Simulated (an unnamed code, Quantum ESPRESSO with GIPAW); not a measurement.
# Two fields, one site: δ_iso and P_Q of 11B in SrAl2B2O7

The line of one B site of SrAl2B2O7 (atom 11; BO3; site symmetry 3) is simulated from calculated parameters (GIPAW shift with PBEsol, against BF3.Et2O; field gradient by the unnamed code). Under fast MAS the central transition of 11B (spin 3/2, |γ|/2π = 13.6630 MHz/T) has its centre of gravity at 8.55 ppm at 9.4 T and at 14.44 ppm at 16.4 T. The cell is the R32 form of a database entry, static and at 0 K.

**Task.** Recover the isotropic shift and the quadrupolar product P_Q. What does that say of C_Q?

1. The centre of gravity is δ_cg = δ_iso − (3/40) F (P_Q/ν0)² × 10⁶, with F = [I(I+1) − 3/4]/[I²(2I−1)²] = 0.3333: a straight line in 1/ν0².

2. ν0 = 128.43 and 224.07 MHz, so 1/ν0² = 6.0625e-05 and 1.9917e-05 MHz⁻².

3. The slope is (8.55 − 14.44) / (6.0625e-05 − 1.9917e-05) = -1.4469e+05 ppm MHz², and the intercept δ_iso = 14.44 − slope × 1.9917e-05 = 17.3 ppm.

4. P_Q = √(−slope / [(3/40) F × 10⁶]) = 2.41 MHz.

5. P_Q = |C_Q|√(1 + η²/3), so |C_Q| lies between 2.08 (η = 1) and 2.41 MHz (η = 0); the axis through the site fixes η = 0. The calculation has |C_Q| = 2.40 MHz, η_Q = 0.00 and δ_iso = 17.3 ppm. Reading the 9.4 T position as the shift would be off by -8.8 ppm.

Wall times in the study that this comes from, which may hold more runs than are used here (PBEsol, SrAl2B2O7, 12 atoms, k-mesh 4×4×4), on shared hosts:

| program | run | cutoff | hardware | wall time |
| --- | --- | --- | --- | --- |
| unnamed code | SCF and fields at the nuclei | 420 eV | 4 threads of Arm Neoverse V2 | 2.6 s |

Each time is that of one step. Some steps read the files of earlier runs, which need not all be listed here.

[Hosts, paths, dates, database ids (printed as entryN), source tags and the programs' standing remarks are cut or masked in the printed files.]

[This study's Quantum ESPRESSO runs used a patched development version (8.0dev).]
